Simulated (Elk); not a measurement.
An input for Elk 11.2.3 (patched build) (TlCl (Pm-3m)):

```
tasks
  185
  186
  187

xctype
  20

rgkmax
  8.5

gmaxvr
  18.0

lmaxapw
  10

lmaxo
  8

nxlo
  2

lorbcnd
  .true.

autolinengy
  .true.

tshift
  .false.

ngridk
  4 4 4

vkloff
  0.05 0.15 0.25

nempty
  10

swidth
  0.00551

scissor
  0.03717

gmaxrf
  2.5

wplot
  241 100 0
  0.0 0.4444

optcomp
  1 1
  2 2
  3 3

nvbse
  3

ncbse
  3

hxbse
  .false.

sppath
  './'

avec
  7.2452099618 0.0000000000 0.0000000000
  0.0000000000 7.2452099618 0.0000000000
  0.0000000000 0.0000000000 7.2452099618

atoms
  2
  'Tl.in'
  1
  0.0000000000 0.0000000000 0.0000000000
  'Cl.in'
  1
  0.5000000000 0.5000000000 0.5000000000
```

The database entry behind the starting cell differs from later determinations by our own check (0.1 to 0.3 % short, probably kX units), so it need not match the best structure at ambient conditions.

```sh
OMP_NUM_THREADS=4 elk > log
```

**Question.** Estimate wall time and host memory on 4 threads of Arm Neoverse V1, shared host.

It took 38 s; on shared hardware allow 19 s to 75 s. Peak host memory was 0.15 GiB.

The matrix is small, so building the kernel's matrix elements and any screening outweighs its diagonalisation.

[Paths, hosts, dates, memory and timing lines, banners, echoed tables and standing remarks are left out of the program output.]

[Logs are printed without paths, hosts, clocks, repeated set-up lines and the standing remarks that a program may print on its own settings, such as how far it seeks lower states.]

[Runs of the session that timed out or met a known fault of the program may be left out.]

[Hosts, paths, dates, database ids (printed as entryN), source tags and the programs' standing remarks are cut or masked in the printed files.]
